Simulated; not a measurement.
# CoH3, mode at Γ of 352.3i cm⁻¹, pattern of space group no. 160: energy from the parent against largest atomic shift, fitted and tested on a withheld row

System: CoH3, mode at Γ of 352.3i cm⁻¹, pattern of space group no. 160, 1 Co and 3 H in the cell. Cell as run: a = 2.612, b = 2.612, c = 2.612 Å, angles 90.0, 90.0, 90.0°, 4 atoms. From the study “CoH3 (Pm-3m): a soft mode frozen in”.

Method: DFT PBE, scalar-relativistic, plane waves, norm-conserving pseudopotentials. Settings shared by all rows: cutoff 1306.15 eV, Methfessel-Paxton occupations, smearing width 0.2 eV. Of the 3 patterns followed to their end from this parent, this one ends 0.315 meV/atom above the lowest, Amm2. Another end point lies within 1 meV/atom; how such a difference moves with mesh and cutoff was not tested. Each path keeps the symmetry of its pattern, so a lower phase may lie along a pattern not tried. The phonon runs are without spin polarisation, although Co often carries a moment.

Results; the value marked ? is withheld:

```tsv
largest atomic shift (Å)	energy from the parent (meV/atom)
0	0.00
0.04	-0.28
0.08	-0.99
0.14	?
0.22	0.47
0.32	22.40
```

**Question.** Choose a law, fit it, and give the withheld energy from the parent (largest atomic shift = 0.14 Å).

**Law.** Measured from the parent, where it is zero, the energy is expanded in even powers of the amplitude, as for a mode whose two signs are alike. In symbols, E = c2 u² + c4 u⁴ + c6 u⁶, with energy from the parent in meV/atom.

**Fit.** Least squares on 4 rows gives c2 = -179.996, c4 = 3942.47 and c6 = -473.356.

```tsv
largest atomic shift (Å)	computed	fit	computed − fit
0.04	-0.28	-0.278	-0.002
0.08	-0.99	-0.991	0.001
0.22	0.47	0.470	0.000
0.32	22.40	22.400	0.000
```

The quadratic term is negative, so the parent is unstable along this mode; the fit's minimum lies at u = 0.151 Å, 2.06 meV/atom down.

**Prediction.** At largest atomic shift = 0.14 Å the law predicts -2.017 meV/atom. The computed value is -2.01 meV/atom, within one unit of its last digit of the prediction. The row lies between fitted rows, so this is an interpolation.

Wall times in the study that this comes from, which may hold more runs than are used here (PBE, CoH3, 4 atoms, cutoff 1306.1 eV), all on 4 threads of Arm Neoverse V1, shared host:

| run | k-mesh | runs | wall time |
| --- | --- | --- | --- |
| SCF | 8×8×8 | 1 | 0.61 s |
| cell relaxation | 16×16×16 | 4 | 7.9 s to 2.1 min each |
| DFPT phonons | 16×16×16 | 2 | 59 s to 2.2 min each |
| SCF | 16×16×16 | 13 | 2.5 to 16 s each |

[Logs are printed without paths, hosts, clocks, repeated set-up lines and the standing remarks that a program may print on its own settings, such as how far it seeks lower states.]

[Hosts, paths, dates, database ids (printed as entryN), source tags and the programs' standing remarks are cut or masked in the printed files.]
